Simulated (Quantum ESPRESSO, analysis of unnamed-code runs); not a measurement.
**SrCl2 (Fm-3m):V_Sr, the line between charges −1/−2 (Quantum ESPRESSO)**

The cell holds 47 atoms: 15 Sr and 32 Cl. Cell: a = 12.192 Å, b = 12.192 Å, c = 12.192 Å, α = 109.5°, β = 109.5°, γ = 109.5°. It derives from SrCl2. Nearest the centre at fractional (0.750, 0.750, 0.500): Cl31 at 3.21 Å, Cl19 at 3.22 Å, Cl26 at 3.22 Å, Cl32 at 3.22 Å, Cl47 at 3.22 Å, Cl46 at 3.22 Å, Cl43 at 3.22 Å, Cl28 at 3.23 Å. The cell carries charge −2.

| Property | Result |
| --- | --- |
| method | Quantum ESPRESSO plane-wave DFT, PBE, GBRV 1.5 PBE potentials; relaxation of all atoms of a defect supercell at fixed charge in a uniform background (and 2 further levels or steps) |
| program | Quantum ESPRESSO 7.5 and analysis of the unnamed code runs 0.2.0 |
| settings of one run | cutoff 612.256 eV, 196 bands, potential files Sr: sr_pbe_v1.uspp.F.UPF, Cl: cl_pbe_v1.4.uspp.F.UPF, valence Sr: 10.0, Cl: 7.0 e, potential kinds Sr: us, Cl: us |
| cost | 12 runs, 81 min in all on 4 MPI ranks of Arm Neoverse V1, shared host (the runs of this entry) |
| notes | The cell carries charge −2 in a uniform background. The program’s warnings: negative rho. These are differences at fixed charge from uncorrected cell energies; ions beyond the cell can’t answer, so in an ionic host they are too small. No level is placed here, since that needs the host’s edges and a correction. Limits: one start from small random displacements, which can miss a deeper distorted minimum; one cell of 47 atoms at the zone centre, images 12.2 Å apart; that one point can miss the host’s band edges, so a level near an edge may be bound by the sampling alone; PBE makes the gap too small and tends to spread out bound carriers. |
| ΔQ | 0.90 amu½ Å |
| relaxation energy of charge minus 1 | 0.03 eV |
| relaxation energy of charge minus 2 | 0.04 eV |
| Huang–Rhys factor of charge minus 2 | 1.9 |

The change of charge moves the atoms by ΔQ = 0.90 amu½ Å, and the cell's lattice takes up 0.03 eV (charge −1) and 0.04 eV (charge −2). From the minimum of charge −2 to that of charge −1 the largest moves are 0.03 to 0.04 Å, by 8 Cl atoms, 3.2 Å from the defect's centre.

[Hosts, paths, dates, database ids (printed as entryN), source tags and the programs' standing remarks are cut or masked in the printed files.]
